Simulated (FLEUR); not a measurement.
## GdSe: one coupling from two orders, and a test

Can a spin model with one coupling foretell the energy of a further order of GdSe?

Main program and level: FLEUR MaX-R8.1; PBE with U = 6 eV on Gd f; all-electron FLAPW, Dirac cores, scalar-relativistic bands.

### 1. Set-up

Symmetry: Fm-3m, No. 225, cubic system. The conventional cell has a = 5.771 Å, b = 5.771 Å, c = 5.771 Å, α = 90.00°, β = 90.00°, γ = 90.00°. Gd has 6 Se at 2.89 Å nearest. Nearest to Se lie 6 Gd at 2.89 Å. Farther neighbours and most contacts between anions are not listed.

### 2. The parallel order

All energies count from this run. The U counters the self-interaction that shrinks the moments of a localised shell.

The file n_mmp_mat seeds the f occupations with whole cubic orbitals by Hund's first rule, so that the U acts from the first pass. inpgen writes inp.xml from crystal.txt; cutoffs, mixing, functional, smearing and local orbitals are then set in the file. The k list default-1 (kpts.xml, not shown) is a Γ-centred 8×8×8 mesh; where the ranks do not divide the number of points, some are split in two of half the weight.

Contents of inp.xml:

```
<?xml version="1.0" encoding="UTF-8" standalone="no"?>
<fleurInput fleurInputVersion="0.39">
   <comment>
      GdSe
   </comment>
   <calculationSetup>
      <cutoffs Kmax="3.6" Gmax="10.8" GmaxXC="10.8" numbands="0"/>
      <scfLoop itmax="120" minDistance="0.0001" maxIterBroyd="15" imix="Anderson" alpha="0.05" precondParam="0.0" spinf="2.0" sdNocoIR="T"/>
      <coreElectrons ctail="T" frcor="F" kcrel="0" coretail_lmax="0"/>
      <xcFunctional name="pbe" relativisticCorrections="F"/>
      <magnetism jspins="2"/>
      <soc l_soc="F" theta="0.0" phi="0.0" spav="F"/>
      <expertModes spex="0" secvar="F"/>
      <geometryOptimization l_f="F" forcealpha="1.0" forcemix="BFGS" epsdisp="0.00001" epsforce="0.00001"/>
      <ldaU l_linMix="F" mixParam="0.05" spinf="1.0"/>
   </calculationSetup>
   <cell>
      <bzIntegration valenceElectrons="34.0" mode="hist" fermiSmearingEnergy="0.00183747">
         <kPointListSelection listName="default-1"/>
         <xi:include xmlns:xi="http://www.w3.org/2001/XInclude" href="kpts.xml"> </xi:include>
      </bzIntegration>
      <xi:include xmlns:xi="http://www.w3.org/2001/XInclude" href="sym.xml"> </xi:include>
      <bulkLattice scale="1.0">
         <bravaisMatrix>
            <row-1>    0.0000000000000000     5.4528047325332993     5.4528047325332993</row-1>
            <row-2>    5.4528047325332993     0.0000000000000000     5.4528047325332993</row-2>
            <row-3>    5.4528047325332993     5.4528047325332993     0.0000000000000000</row-3>
         </bravaisMatrix>
      </bulkLattice>
   </cell>
   <atomSpecies>
      <species name="Gadolinium7.000" element="Gd" atomicNumber="64">
         <mtSphere radius="2.66" gridPoints="879" logIncrement="0.015"/>
         <atomicCutoffs lmax="10" lnonsphr="8"/>
         <electronConfig flipSpins="F">
            <coreConfig>(1s1/2) (2s1/2) (2p1/2) (2p3/2) (3s1/2) (3p1/2) (3p3/2) (4s1/2) (3d3/2) (3d5/2) (4p1/2) (4p3/2) (4d3/2) (4d5/2)</coreConfig>
            <valenceConfig>(5s1/2) (5p1/2) (5p3/2) (6s1/2) (4f5/2) (4f7/2) (5d3/2) (5d5/2)</valenceConfig>
            <stateOccupation state="(4f5/2)" spinUp="2.5" spinDown="0.5"/>
            <stateOccupation state="(4f7/2)" spinUp="4.0" spinDown="0.0"/>
            <stateOccupation state="(5d3/2)" spinUp="0.4" spinDown="0.0"/>
            <stateOccupation state="(5d5/2)" spinUp="0.6" spinDown="0.0"/>
         </electronConfig>
         <energyParameters s="6" p="6" d="5" f="4"/>
         <ldaU l="3" U="6.0" J="0.0" l_amf="F"/>
         <lo type="SCLO" l="0" n="5" eDeriv="0"/>
         <lo type="SCLO" l="1" n="5" eDeriv="0"/>
      </species>
      <species name="Selenium (Se)" element="Se" atomicNumber="34">
         <mtSphere radius="2.66" gridPoints="879" logIncrement="0.014"/>
         <atomicCutoffs lmax="10" lnonsphr="8"/>
         <electronConfig flipSpins="F">
            <coreConfig>(1s1/2) (2s1/2) (2p1/2) (2p3/2) (3s1/2) (3p1/2) (3p3/2)</coreConfig>
            <valenceConfig>(4s1/2) (3d3/2) (3d5/2) (4p1/2) (4p3/2)</valenceConfig>
            <stateOccupation state="(4p1/2)" spinUp="0.666667" spinDown="0.666667"/>
            <stateOccupation state="(4p3/2)" spinUp="1.333333" spinDown="1.333333"/>
         </electronConfig>
         <energyParameters s="4" p="4" d="3" f="4"/>
      </species>
   </atomSpecies>
   <atomGroups>
      <atomGroup species="Gadolinium7.000">
         <relPos label="                   1">.0000000000 .0000000000 .0000000000</relPos>
         <force calculate="T" relaxXYZ="TTT"/>
      </atomGroup>
      <atomGroup species="Selenium (Se)">
         <relPos label="                   2">1.000/2.000 1.000/2.000 1.000/2.000</relPos>
         <force calculate="T" relaxXYZ="TTT"/>
      </atomGroup>
   </atomGroups>
   <output dos="F" band="F" slice="F">
      <bandDOS minEnergy="-.5*Htr" maxEnergy="0.5*Htr" sigma="0.015" storeEVData="T"/>
      <plotting iplot="0" polar="F">
         <plot TwoD="T" vec1="  1.0  0.0  0.0" vec2="  0.0  1.0  0.0" vec3="  0.0  0.0  1.0" zero="  0.0  0.0  0.0" file="plot"/>
      </plotting>
      <moessbauerParams electricFieldGradient="F" isomerShift="F" coreHyperfine="F" valenceHyperfine="F"/>
   </output>
</fleurInput>
```

Contents of crystal.txt:

```
GdSe
&input film=F cartesian=F /
0.00000000000  2.88550000000  2.88550000000
2.88550000000  0.00000000000  2.88550000000
2.88550000000  2.88550000000  0.00000000000
1.8897261246
1.0 1.0 1.0

2
64 0.00000000000  0.00000000000  0.00000000000 : 7.000
34 0.50000000000  0.50000000000  0.50000000000

&kpt div1=8 div2=8 div3=8 gamma=T /
```

Command:

```console
OMP_NUM_THREADS=1 inpgen -f crystal.txt > inpgen.log  # inp.xml is then edited as shown
OMP_NUM_THREADS=1 mpirun -n 4 fleur_MPI > fleur.log
```

Log:

```text
Welcome to FLEUR        (www.flapw.de)
      MaX-Release 8.1          (www.max-centre.eu)

 ========== k-point set info ==========
 Selected k-point list: default-1
 k-point list type: mesh
 0 x 0 x 0
 Number of k points: 32

 [... set-up left out ...]
 Iteration:     1   Distance:      22.67988330 me/bohr^3
 Iteration:     2   Distance:      21.61757433 me/bohr^3
 Iteration:     3   Distance:       3.14415456 me/bohr^3
 Iteration:     4   Distance:       0.91973291 me/bohr^3
 Iteration:     5   Distance:       0.91337734 me/bohr^3
[...]
[... left out ...]
            <freeEnergy value="-13710.8809145107"/>
            <extrapolationTo0K value="-13710.8807448643"/>
         </totalEnergy>
         [... left out ...]
         <ldaUDensityMatrixConvergence>
            <distance spin="1" distance="0.000000"/>
            <distance spin="2" distance="0.000001"/>
         </ldaUDensityMatrixConvergence>
         <densityConvergence units="me/bohr^3">
            <chargeDensity spin="1" distance="0.0000380319"/>
            <chargeDensity spin="2" distance="0.0000346809"/>
            <overallChargeDensity distance="0.0000444339"/>
            <spinDensity distance="0.0000576542"/>
         </densityConvergence>
      </iteration>
```

It took 16 s on 4 MPI ranks of Intel Xeon Platinum 8488C (Sapphire Rapids), shared host; peak memory 0.27 GiB.

Spin moment in the muffin-tin sphere by atom:

```
atom  spin moment in the muffin-tin sphere (μB)
 Gd1                                       7.20
 Se2                                      -0.04
```

This step gave:

```
free energy                                                       : -373092.0763 eV
program's band gap on this mesh (in a metal only a level spacing) : 0.02240 eV
magnetization                                                     : 7.388 μB
final state                                                       : ferromagnetic
```

After 19 cycles the largest moment stands at 7.20 μB.

### 3. The orders used for the fit

The other orders were run with the same settings, on meshes that hold the same points. Free energies are divided by the number of Gd atoms; q is in fractions of the reciprocal vectors of the first run's cell.

```
            order  atoms   mesh  free energy (eV)     eV per Gd  largest moment (μB)
              F +      2  8×8×8      -373092.0763  -373092.0763                 7.20
AF q=(0,0,1/2) +-      4  8×8×4      -746184.2117  -373092.1059                 7.23
```

### 4. Counting neighbours

With E = −Σ J e_i·e_j over ordered pairs of unit vectors, turning a neighbour from parallel to opposed costs 2J a Gd atom. So an order lies 2 Σ n J over the parallel one, n being the opposed neighbours in each shell.

```
shell  distance (Å)  neighbours  opposed in AF q=(0,0,1/2) +-  opposed in AF q=(0,1/2,1/2) +-
   J1          4.08          12                             6                               8
   J2          5.77           6                             6                               0
```

Only J1 is kept.

### 5. Solving

```
2 × 6 × J1 = -29.5 meV    (AF q=(0,0,1/2) +-)
J1 = -2.46 meV
```

### 6. The test

The couplings now give the orders that were left out:

```
2 × 8 × (-2.46) = -39.4 meV    (AF q=(0,1/2,1/2) +-)
```

The runs themselves:

```
              order  atoms   mesh  free energy (eV)     eV per Gd  largest moment (μB)  over the parallel order (meV)  foretold (meV)
AF q=(0,1/2,1/2) +-      4  8×4×8      -746184.1580  -373092.0790                 7.16                           -2.7           -39.4
```

### 7. One more shell

One try is to add the next shell, though changing moments can also cause the miss. Both differences then fix both couplings, and no order is left for a test.

```
2 × 6 × J1 + 2 × 6 × J2 = -29.5 meV    (AF q=(0,0,1/2) +-)
2 × 8 × J1 = -2.7 meV    (AF q=(0,1/2,1/2) +-)
J1 = -0.17 meV
J2 = -2.29 meV
```

### 8. Mean-field temperature

```
gain of AF q=(0,0,1/2) +- over disorder = (12 − 2 × 6) × (-0.17) + (6 − 2 × 6) × (-2.29) = 13.7 meV
T = 2 × 13.7 / (3 × 0.08617) = 106 K
```

### 9. Results

```yaml
effective_coupling_of_the_reversed_pairs_counted_on_j1_gd_gd_at_4p08_a: -2.46 meV
largest_miss_on_the_orders_left_out: 37 meV
j1_with_two_shells: -0.17 meV
j2_with_two_shells: -2.29 meV
mean_field_ordering_temperature: 106 K
```

The model misses the order left out by 37 meV, 124 % of the largest distance from the parallel order, so it fails: these couplings alone don't describe the crystal. With the next shell added the couplings are J1 = -0.17 and J2 = -2.29 meV, untested. The largest moments of the orders differ by 0.85 % of the greatest. One difference fixes one number: it sums all reversed shells and need not be the coupling of the nearest one, even in sign. Mean field overstates the temperature of the model, and classical spins understate it for small quantum spins, by up to the factor (S+1)/S. The f shell is half filled, so the spin-only picture is fair.

[Logs and program files are shortened in this print: banners, set-up blocks, solver, clock and traceback lines can be left out without a mark of their own.]

[Logs are printed without paths, hosts, clocks, repeated set-up lines and the standing remarks that a program may print on its own settings, such as how far it seeks lower states.]

[Hosts, paths, dates, database ids (printed as entryN), source tags and the programs' standing remarks are cut or masked in the printed files.]

[Where a cell is said to come from a database of computed structures, the database is the Materials Project.]
